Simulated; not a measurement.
# Sb (R-3m, 2 atoms in the cell): pressure against volume, fitted and tested on a withheld row

System: Sb (R-3m, 2 atoms in the cell), 2 Sb in the cell. From the study “Sb (R-3m, 2 atoms in the cell): zone-centre modes under pressure”.

Method: DFT LDA, scalar-relativistic, plane waves, PAW; PAW set soft_1. Settings shared by all rows: cutoff 420 eV, 12×12×12 k-mesh. Spin-orbit coupling is left out, which can matter for the heavy elements here. The PAW files were made for PBE; the program adapts parts of them to the functional of the run, but their partial waves stay those of PBE, an approximation that was not tested in this session. Only the zone centre was solved, so an instability at another wavevector cannot show here.

Each row is one cell with its response, relaxed at fixed volume as far as symmetry leaves anything free; energies are extrapolated to zero smearing, and E0 is that at rest; shape and atoms are relaxed in each cell where symmetry leaves them free; all runs use 12×12×12 k points and Methfessel-Paxton smearing of 0.2 eV.

Results; the value marked ? is withheld:

| volume (Å³/atom) | pressure (GPa) |
| --- | --- |
| 26.276 | 6.417 |
| 26.86 | 4.783 |
| 27.444 | 3.347 |
| 28.028 | 2.087 |
| 28.612 | 0.978 |
| 28.904 | 0.470 |
| 29.196 | -0.001 |
| 29.78 | -0.856 |
| 30.364 | ? |
| 30.948 | -2.243 |

Q: Fit the rows given and predict the pressure at volume = 30.364 Å³/atom.

**Law.** The bulk modulus is B = −dP/d ln V, and it changes with volume, so the pressure is fitted as a parabola in u = ln(V/28.904). In symbols, P = c0 + c1 u + c2 u², with pressure in GPa.

**Fit.** Least squares on 9 rows gives c0 = 0.46201, c1 = -48.8953 and c2 = 139.692.

```
volume (Å³/atom)          u  computed      fit  computed − fit
          26.276  -0.095324     6.417   6.3922          0.0248
           26.86  -0.073342     4.783   4.7995         -0.0165
          27.444  -0.051832     3.347   3.3717         -0.0247
          28.028  -0.030776     2.087   2.0991         -0.0121
          28.612  -0.010154     0.978   0.9729          0.0051
          28.904          0     0.470   0.4620          0.0080
          29.196   0.010052    -0.001  -0.0154          0.0144
           29.78   0.029857    -0.856  -0.8733          0.0173
          30.948   0.068328    -2.243  -2.2267         -0.0163
```

At V = 28.904, where u = 0, the slope gives B = −dP/d ln V = 48.9 GPa. The fit crosses zero pressure at u = 0.00972, V = 29.19 Å³/atom.

**Prediction.** At volume = 30.364 Å³/atom, u = 0.049278, so the law predicts -1.6082 GPa. The computed value is -1.604 GPa, 0.0042 above the prediction (0.3 % of it). The row lies between fitted rows, so this is an interpolation. The miss is smaller than the rms residual of the fit, 0.0167.

Wall times in the study that this comes from, which may hold more runs than are used here (LDA, Sb, 2 atoms, k-mesh 12×12×12, cutoff 420 eV), all on 4 threads of Intel Xeon Platinum 8375C at 2.90GHz (Ice Lake), shared host:

| run | runs | wall time |
| --- | --- | --- |
| cell relaxation | 11 | 7.5 to 14 s each |
| DFPT phonons | 10 | 23 to 26 s each |

[Logs are printed without paths, hosts, clocks, repeated set-up lines and the standing remarks that a program may print on its own settings, such as how far it seeks lower states.]

[Hosts, paths, dates, database ids (printed as entryN), source tags and the programs' standing remarks are cut or masked in the printed files.]
